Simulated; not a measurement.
# GaS (layers cut from the bulk crystal): band gap by G0W0 on PBE, part 2 of 2

How far does one-shot GW move the PBE gap of GaS (layers cut from the bulk crystal)?

PBE, then G0W0 on it, plane waves, PAW. Known limits of the many-body steps: finite bands, screening cutoff and k mesh; no spin-orbit coupling in G0W0; d shells not analysed; screening cutoff under 40 eV in some runs.

So far. Step 3 (The PBE band structure): Over mesh and path the gap is 2.079 eV, from k = (0.100, 0.000, 0.000) to k = (0.500, 0.000, 0.000). The least direct gap found is 2.195 eV, at k = Γ. On the 6×6×1 mesh alone the same run gives 2.108 eV, so that mesh misses an edge of PBE: 2.108 − 2.079 = +0.029 eV. The program's warnings for this run: xc potential rough in thin density.

## 4. The quasiparticle correction

G0W0 replaces the xc potential by a self-energy built once from the orbitals of the start. Levels are corrected in the window of bands that the input names, at points of the mesh.

This step: G0W0 on PBE, plane waves, PAW; PAW set soft_1.

input.yaml reads:

```yaml
crystal:
  lattice:
    - [3.5926900727, 0.0, 0.0]
    - [-1.7963450364, 3.1113608709, 0.0]
    - [0.0, 0.0, 47.9]
  atoms:
    - { symbol: S, position: [0.6666666667, 0.3333333333, 0.3709528429] }
    - { symbol: Ga, position: [0.3333333333, 0.6666666667, 0.3937448396] }
    - { symbol: Ga, position: [0.3333333333, 0.6666666667, 0.4448805094] }
    - { symbol: S, position: [0.6666666667, 0.3333333333, 0.4675880382] }
    - { symbol: S, position: [0.3333333333, 0.6666666667, 0.5324119618] }
    - { symbol: Ga, position: [0.6666666667, 0.3333333333, 0.5551194906] }
    - { symbol: Ga, position: [0.6666666667, 0.3333333333, 0.6062551604] }
    - { symbol: S, position: [0.3333333333, 0.6666666667, 0.6290471571] }
  periodic: [true, true, false]
kpoints:
  mp_grid: { grid: [6, 6, 1] }
hamiltonian:
  xc: pbe
  pseudopotentials: { kind: paw, paw: { folder: soft_1 } }
scf:
  occupations: { method: fixed }
  convergence: { dr2_threshold: 1.0e-10 }
gw:
  n_empty_bands: 429
  ecut_chi: 50.0
  qp_bands: [v2, c2]
  qp_kpoints: band_edges
  screening: { model: contour_deformation }
```

The run is started by

```
dft run input.yaml --threads 4 --pin off --max-ram 17510MiB --backend cpu --events-out ev --progress --plain --runs-dir out
```

Numbers of over 12 decimals in the logs are rounded to 6 here.

The log of the run:

```text
[...]
Crystal: 8 atoms, lattice volume = 535.434 Å³
Basis set: ecut = 420 eV, 10265 PW (Γ)
Bands: 46, of which v1, the nominal top of the filled ones, is band 38 counted from 1 (37 counted from 0)
Symmetry: 12 space group operations
[...]
k-points: 7 of 36
[...]
SCF iter   1: F=—  HF=-18746.399576 eV  |F-HF|=—  |Δ(HF+E_count)|=         —  Δρ=2.49e-2  dr2=3.77e0  ethr=3.10e-3  ⟨swp⟩=6.7  Hψ=1451  notcnv=0  defer=38
[...]
SCF iter  14: F=-18745.532048 eV  HF=-18745.532048 eV  |F-HF|=2.73e-10  |Δ(HF+E_count)|=  1.46e-10  Δρ=6.04e-8  dr2=5.24e-11  ethr=1.00e-12  ⟨swp⟩=20.0  Hψ=1883  notcnv=0
SCF 1 converged in 14 iterations: F = -18745.532048 eV  dr2 = 5.24e-11
[...]
G₀W₀ screening: q 1/7
[... further progress lines ...]
SCF converged after 14 iterations
Free energy (F): -18745.532048 eV
[...]
Internal energy: -18745.532048 eV  (E = F + TS)
E sigma→0 (E₀):  -18745.532048 eV
Fermi energy:    -5.975799 eV
[...]
--- Band table (eV; the first three rows and the last of 7) ---
  k-point 0: bands = [... 34 lower, -6.9814, -6.9814, -6.6797, -5.9758, -3.7804, -3.4104, -2.6735, -2.5629, ... 4 higher]
  k-point 1: bands = [... 34 lower, -7.3745, -7.3232, -6.4380, -6.0031, -2.7713, -2.6501, -2.4264, -2.2784, ... 4 higher]
  k-point 2: bands = [... 34 lower, -7.9604, -7.8935, -6.7347, -6.6842, -3.6352, -3.3633, -3.1517, -2.9554, ... 4 higher]
  k-point 6: bands = [... 34 lower, -7.9203, -7.9203, -7.5327, -7.5327, -3.6716, -3.4078, -2.3837, -2.3837, ... 4 higher]
  ° read free of the cell's end (the report's vacuum.weakly_bound_levels)
--- G₀W₀: contour deformation, 6 samples at zero and on the imaginary axis and 2 off it, 36 q-points, 429 empty bands' worth ---
  eigenvalues of the whole cell's RPA ε∞ on this k-mesh (on a slab, of 1 + 4πα/V) = 1.2577, 2.9210, 2.9210; static W/v taken at q = 0 is 0.475320
  bands read: the sum over 467 bands ends inside a degenerate multiplet in 1 slot, whose members it reads at an even weight; the widest, k=0: bands 467 to 468 (counted from 1) at 1/2 each
  gw.qp_kpoints: band_edges: 7 of 7 stored k-points solved, in 2 passes; an edge of the gap read off the rows below is read off those points alone
    ik  band        ε_KS         Σx   Σc(E_QP)       V_xc       Z   E_QP_lin       E_QP  E_QP is
     0    37     -6.6797   -16.3321     1.8430   -13.9078  0.7604    -7.2670    -7.2610  root
     0    38     -5.9758   -16.8256     1.6458   -14.7574  0.7666    -6.4007    -6.3982  root
     0    39     -3.7804   -10.2727    -3.3405   -14.5125  0.7892    -2.8705    -2.8811  root
     0    40     -3.4104   -10.4511    -3.4103   -14.8318  0.7837    -2.4264    -2.4401  root
     1    37     -6.4380   -16.5755     1.8192   -14.2187  0.7633    -6.9802    -6.9755  root
     1    38     -6.0031   -17.1181     1.7451   -14.9336  0.7658    -6.4452    -6.4425  root
     1    39     -2.7713   -10.6180    -3.5486   -15.2040  0.7770    -1.7159    -1.7340  root
     1    40     -2.6501   -10.4174    -3.5997   -15.0700  0.7760    -1.5779    -1.5973  root
     2    37     -6.7347   -16.6507     1.8425   -14.2953  0.7620    -7.2519    -7.2476  root
     2    38     -6.6842   -16.7476     1.8352   -14.4001  0.7625    -7.2008    -7.1966  root
     2    39     -3.6352    -7.6108    -3.3649   -11.5266  0.7925    -3.0802    -3.0843  root
     2    40     -3.3633    -7.9486    -3.3953   -11.9548  0.7877    -2.7468    -2.7523  root
     3    37     -7.6078   -15.9468     1.9780   -13.3556  0.7550    -8.2291    -8.2211  root
     3    38     -7.3460   -16.1121     1.8772   -13.6619  0.7602    -7.9251    -7.9190  root
     3    39     -3.8681    -8.2063    -3.2185   -11.9197  0.7904    -3.3700    -3.3731  root
     3    40     -3.7104    -8.9284    -3.3122   -13.0121  0.7898    -2.9311    -2.9391  root
     4    37     -6.4659   -16.8365     1.8193   -14.5134  0.7636    -6.9736    -6.9697  root
     4    38     -6.3736   -17.0555     1.8354   -14.7446  0.7635    -6.8526    -6.8491  root
     4    39     -2.5801    -8.1099    -3.5291   -12.2987  0.7810    -1.9130    -1.9205  root
     4    40     -2.4586    -8.4555    -3.5628   -12.7299  0.7778    -1.7377    -1.7470  root
     5    37     -7.3082   -16.2917     1.9436   -13.7723  0.7582    -7.8903    -7.8839  root
     5    38     -7.0793   -16.4708     1.8622   -14.0708  0.7620    -7.6220    -7.6171  root
     5    39     -3.2088    -8.2327    -3.2883   -12.0395  0.7838    -2.6864    -2.6903  root
     5    40     -3.1442    -8.2581    -3.2961   -12.0841  0.7829    -2.6101    -2.6143  root
     6    37     -7.5327   -16.4088     1.9838   -13.8624  0.7597    -8.1011    -8.0953  root
     6    38     -7.5327   -16.4088     1.9838   -13.8624  0.7597    -8.1011    -8.0953  root
     6    39     -3.6716    -7.1625    -3.2250   -10.8055  0.7906    -3.2513    -3.2536  root
     6    40     -3.4078    -7.5337    -3.2801   -11.2723  0.7863    -2.9462    -2.9492  root
```

It took 4.3 min on 4 threads of Arm Neoverse V2, shared host; peak memory 3.8 GiB.

Numbers from this step:

```
bands summed                                    : 467
plane waves in the screening matrix             : 415
q-points in the mesh                            : 36
G0W0 gap over the corrected points              : 3.025 eV
k of the valence top                            : 0, 0, 0
k of the conduction bottom                      : 0, -0.5, 0
starting gap on the mesh                        : 2.108 eV
Z at the valence top                            : 0.7666
Z at the conduction bottom                      : 0.7904
least direct G0W0 gap over the corrected points : 3.517 eV
```

Over all 7 irreducible mesh points the G0W0 gap is 3.025 eV, from k = Γ to k = (0.000, -0.500, 0.000). The PBE gap of this run on the mesh is 2.108 eV. The two states that bound the G0W0 gap lie that far apart at the start, so the correction of the gap is 3.025 − 2.108 = +0.917 eV.

Labels follow the order of the start: v1 is the top filled band, c1 the lowest empty one; levels that stay degenerate share a row, the window can cut a multiplet, doubted levels are not marked in this list, bands outside the window were not corrected, and the list may be a part of the corrected levels. The levels before and after the correction (eV, zero at the valence-band top of each column):

```
           conduction bottom  valence top
Kohn-Sham               2.11         0.00
     G0W0               3.03         0.00
```

```
                   level  occupation  energy (eV)
Kohn-Sham           Γ v2           2       -0.704
Kohn-Sham           Γ v1           2        0.000
Kohn-Sham           Γ c1           0        2.195
Kohn-Sham           Γ c2           0        2.565
Kohn-Sham  (0 -0.5 0) v2           2       -1.632
Kohn-Sham  (0 -0.5 0) v1           2       -1.370
Kohn-Sham  (0 -0.5 0) c1           0        2.108
Kohn-Sham  (0 -0.5 0) c2           0        2.265
     G0W0           Γ v2           2       -0.863
     G0W0           Γ v1           2        0.000
     G0W0           Γ c1           0        3.517
     G0W0           Γ c2           0        3.958
     G0W0  (0 -0.5 0) v2           2       -1.823
     G0W0  (0 -0.5 0) v1           2       -1.521
     G0W0  (0 -0.5 0) c1           0        3.025
     G0W0  (0 -0.5 0) c2           0        3.459
```

The parts of the quasiparticle energy for the two states that bound the G0W0 gap, in eV on the run's own scale (QP = start + Σx + Σc − Vxc, with Σc at the quasiparticle energy):

| edge | k | band | start | Σx | Σc | Vxc | Z | QP |
| --- | --- | --- | --- | --- | --- | --- | --- | --- |
| valence top | Γ | 38 | −5.976 | −16.826 | 1.646 | −14.757 | 0.767 | −6.398 |
| conduction bottom | (0.000, -0.500, 0.000) | 39 | −3.868 | −8.206 | −3.219 | −11.920 | 0.790 | −3.373 |

## 5. Spin-orbit coupling

This run has two-component orbitals with spin-orbit coupling.

This step: DFT, PBE with spin-orbit coupling, plane waves, PAW; PAW set soft_1.

Edit input.yaml of step 4 so:

```diff
@@ -17,13 +17,25 @@
   mp_grid: { grid: [6, 6, 1] }
+  band_path:
+    path:
+      - [0.0, 0.0, 0.0]
+      - [0.5, 0.0, 0.0]
+      - [0.3333333333, 0.3333333333, 0.0]
+      - [0.1, 0.0, 0.0]
+    npoints: 1
 hamiltonian:
   xc: pbe
-  pseudopotentials: { kind: paw, paw: { folder: soft_1 } }
+  pseudopotentials: { kind: paw_fr, paw: { folder: soft_1 } }
 scf:
   occupations: { method: fixed }
-  convergence: { dr2_threshold: 1.0e-10 }
-gw:
-  n_empty_bands: 429
-  ecut_chi: 50.0
-  qp_bands: [v2, c2]
-  qp_kpoints: band_edges
-  screening: { model: contour_deformation }
+  n_extra_bands: 12
+magnetization:
+  noncollinear: true
+  spin_orbit: true
+output:
+  eigenvalues: true
+  forces: true
+  stress: true
+  write_density: true
+  write_potential: true
+  elf: true
+  volumetric_format: npy
```

The log of the run:

```text
[...]
non-collinear run that drives no moment, with spin-orbit: no starting moment large enough to seed its density (crystal.atoms[].spin), no starting occupations that ask for one, no magnetisation constraint and no magnetic field, so the semilocal B_xc is pinned to zero
Crystal: 8 atoms, lattice volume = 535.434 Å³
Basis set: ecut = 420 eV, 10265 PW (Γ), exchange–correlation on 50×50×648 points (8 copies of the dense FFT grid, shifted against one another)
Bands: 88, of which v1, the nominal top of the filled ones, is band 76 counted from 1 (75 counted from 0)
Symmetry: 12 space group operations + 12 with time reversal
[...]
k-points: 7 of 36
Projection manifold: j_resolved (fully-relativistic pseudo-atomic orbitals)
[...]
SCF iter   1: F=—  HF=-18746.732600 eV  |F-HF|=—  |Δ(HF+E_count)|=         —  Δρ=2.49e-2  dr2=3.76e0  dr2_m=0.00e0 (ungated)  ethr=3.10e-3  |M|=0.00e0 ∫|m|=0.00e0 μB  |m|>n=0.0e0 m-floor=0.0e0 τ_xc=0.0e0  β_m=0.30  ⟨swp⟩=6.9  Hψ=1669  notcnv=0  defer=48
[...]
spin=Noncollinear: Resta preconditioning applied to the charge; magnetization (m_x, m_y, m_z) channels mix plain (no charge-response kernel on spin).
SCF iter   2: F=—  HF=-18746.005620 eV  |F-HF|=—  |Δ(HF+E_count)|=   7.27e-1  Δρ=1.64e-2  dr2=1.14e0  dr2_m=0.00e0 (ungated)  ethr=3.10e-3  |M|=0.00e0 ∫|m|=0.00e0 μB  |m|>n=0.0e0 m-floor=0.0e0 τ_xc=0.0e0  β_m=0.46  ⟨swp⟩=2.9  Hψ=504  notcnv=0  defer=46
[...]
site 3: m = (+0.0000, +0.0000, +0.0000) μB, |m| = 0.0000 μB  (R = 0.97 Å)
  site 4: m = (+0.0000, +0.0000, +0.0000) μB, |m| = 0.0000 μB  (R = 0.97 Å)
  site 5: m = (+0.0000, +0.0000, +0.0000) μB, |m| = 0.0000 μB  (R = 0.97 Å)
  site 6: m = (+0.0000, +0.0000, +0.0000) μB, |m| = 0.0000 μB  (R = 0.97 Å)
  site 7: m = (+0.0000, +0.0000, +0.0000) μB, |m| = 0.0000 μB  (R = 0.97 Å)
Free energy (F): -18745.874093 eV
[...]
Internal energy: -18745.874093 eV  (E = F + TS)
E sigma→0 (E₀):  -18745.874093 eV
Fermi energy:    -5.973309 eV
[...]
--- Forces (eV/Å), atoms counted from 1 ---
  atom   1  S      0.00000000    -0.00000000    -0.08079367
  atom   2  Ga     0.00000000    -0.00000000    -0.06407549
  atom   3  Ga     0.00000000    -0.00000000     0.00102798
  atom   4  S     -0.00000000    -0.00000000    -0.01318654
  atom   5  S      0.00000000     0.00000000     0.01318654
  atom   6  Ga    -0.00000000     0.00000000    -0.00102798
  atom   7  Ga    -0.00000000     0.00000000     0.06407549
  atom   8  S      0.00000000     0.00000000     0.08079367
  max |Σ_I F_I| component: 1.39e-17 eV/Å
--- 2D stress c σ (N/m, compression-positive) ---
        2.880004       0.000000       0.000000
        0.000000       2.880004       0.000000
        0.000000       0.000000       0.000000
  P = ½ c Tr σ = 2.8800 N/m
--- Band table (eV; the first three rows and the last of 7) ---
  k-point 0: bands = [... 72 lower, -6.6742, -6.6742, -5.9733, -5.9733, -3.7797, -3.7797, -3.4100, -3.4100, ... 8 higher]
  k-point 1: bands = [... 72 lower, -6.4366, -6.4366, -6.0020, -6.0020, -2.7707, -2.7707, -2.6498, -2.6498, ... 8 higher]
  k-point 2: bands = [... 72 lower, -6.7338, -6.7338, -6.6834, -6.6834, -3.6350, -3.6350, -3.3631, -3.3631, ... 8 higher]
  k-point 6: bands = [... 72 lower, -7.5426, -7.5426, -7.5228, -7.5228, -3.6713, -3.6713, -3.4066, -3.4066, ... 8 higher]
[key lines of the parts left out:]
SCF converged after 10 iterations
Magnetization: |M| = 0.0000 μB,  M = (+0.0000, +0.0000, +0.0000) μB
```

It took 49 s on 4 threads; peak memory 2.9 GiB.

Numbers from this step:

- gap: 2.078 eV
- valence top at: k = (0.100, 0.000, 0.000)
- conduction bottom at: M
- least direct gap: 2.194 eV
- cell height: 47.90 Å
- thickness between outer atoms: 12.36 Å
- ionisation potential (top face): 5.946 eV
- electron affinity (top face): 3.868 eV

Over mesh and listed points the gap is 2.078 eV, from k = (0.100, 0.000, 0.000) to k = (0.500, 0.000, 0.000). The least direct gap found is 2.194 eV, at k = Γ. On the 6×6×1 mesh alone the same run gives 2.106 eV, so that mesh misses an edge of PBE+SOC: 2.106 − 2.078 = +0.028 eV. PBE+SOC against PBE: 2.078 − 2.079 = −0.001 eV, with the same mesh, set of files (read in its fully relativistic form for the spin-orbit run) and cutoff, and both edges at the same k points. The spin-orbit run sees mesh and listed points alone, so its gap is an upper bound: the coupling can move an edge off these points, and the change over the zone, its sign included where it is small, is not known. The program's warnings for this run: xc potential rough in thin density.

## 6. Side by side

Each gap is the least one over the points named; times are wall times on shared hosts, not benchmarks. A G0W0 time includes the run's own self-consistent start. Runs with listed points see these and the mesh alone, so an edge that moves elsewhere is missed. Rows marked * are further runs, not shown as steps, whose inputs differ from the G0W0 step on the same start in the columns given; solver thresholds can differ too. Symmetry makes (0.500, 0.000, 0.000) and (0.000, -0.500, 0.000) one point.

```
    level   mesh       files, cutoff  bands summed, screening                         points  gap (eV)            valence top       conduction bottom  least direct gap (eV)     time
      PBE  6×6×1  soft_1 PAW, 420 eV                        -                  mesh and path     2.079  (0.100, 0.000, 0.000)   (0.500, 0.000, 0.000)                  2.195    9.1 s
  PBE+SOC  6×6×1  soft_1 PAW, 420 eV                        -         mesh and listed points     2.078  (0.100, 0.000, 0.000)   (0.500, 0.000, 0.000)                  2.194     49 s
G0W0@PBE*  6×6×1  soft_1 PAW, 420 eV               218, 28 eV  all 7 irreducible mesh points     2.953                      Γ  (0.000, -0.500, 0.000)                  3.499     82 s
 G0W0@PBE  6×6×1  soft_1 PAW, 420 eV               467, 50 eV  all 7 irreducible mesh points     3.025                      Γ  (0.000, -0.500, 0.000)                  3.517  4.3 min
```

## 7. Summary of results

```
PBE gap over mesh and path                      : 2.079 eV, from k = (0.100, 0.000, 0.000) to k = (0.500, 0.000, 0.000)
G0W0@PBE gap over all 7 irreducible mesh points : 3.025 eV, from k = Γ to k = (0.000, -0.500, 0.000)
PBE+SOC gap over mesh and listed points         : 2.078 eV
GW settings                                     : 6×6×1 mesh, 429 empty bands, screening to 50 eV, PAW set soft_1 files
known limits                                    : finite bands, screening cutoff and k mesh; no spin-orbit coupling in G0W0; d shells not analysed; screening cutoff under 40 eV in some runs
```

In words: Over all 7 irreducible mesh points the G0W0 gap is 3.025 eV, from k = Γ to k = (0.000, -0.500, 0.000). The PBE gap of this run on the mesh is 2.108 eV. The two states that bound the G0W0 gap lie that far apart at the start, so the correction of the gap is 3.025 − 2.108 = +0.917 eV. The valence state moves by −6.398 − (−5.976) = −0.422 eV and the conduction state by −3.373 − (−3.868) = +0.495 eV, on the run's own scale; with 218 bands the edge states move by −0.173 and +0.672 eV, so the split between the edges depends on the bands and cutoff. Over mesh and path, PBE puts the valence top at k = (0.100, 0.000, 0.000), where no G0W0 correction was computed. The G0W0 gap over the whole zone is therefore not known from this run; at its settings it can only be equal to or under the 3.025 eV found, and no correction is carried over from another point. For the start itself the gap is 2.079 eV over mesh and path and 2.108 eV on the mesh of the G0W0 run. From 218 bands and 28 eV to 467 bands and 50 eV the gap moves by 3.025 − 2.953 = +0.072 eV; bands and screening cutoff rise together, so their parts are not told apart. Two runs can't test a law of convergence, so the limit is not known. PBE+SOC against PBE: 2.078 − 2.079 = −0.001 eV, with the same mesh, set of files (read in its fully relativistic form for the spin-orbit run) and cutoff, and both edges at the same k points. The spin-orbit run sees mesh and listed points alone, so its gap is an upper bound: the coupling can move an edge off these points, and the change over the zone, its sign included where it is small, is not known. What spin-orbit coupling does to the G0W0 levels was not computed, so no sum with the G0W0 gap is formed. The G0W0 runs are scalar-relativistic. One-shot GW is known to converge slowly in bands for compounds with shallow d shells. The cell holds Ga; the filling of the d shell and its place against the gap were not analysed here. No pair of G0W0 runs that differ in the mesh alone is shown (6×6×1 is a supercell whose nearest images lie 22 Å apart), so the error from the mesh is not known here. G0W0 is shown with one set of atomic data (soft_1 PAW), so the error from the files is not known here. A screening cutoff under 40 eV is crude: G0W0@PBE with 218 bands at 28 eV.

[Paths, hosts, dates, memory and timing lines, banners, echoed tables and standing remarks are left out of the program output.]

[Logs are printed without paths, hosts, clocks, repeated set-up lines and the standing remarks that a program may print on its own settings, such as how far it seeks lower states.]

[Runs of the session that timed out or met a known fault of the program may be left out.]

[Cells called generated may have been cut or substituted from an entry of the Crystallography Open Database or the Materials Project.]

[Hosts, paths, dates, database ids (printed as entryN), source tags and the programs' standing remarks are cut or masked in the printed files.]
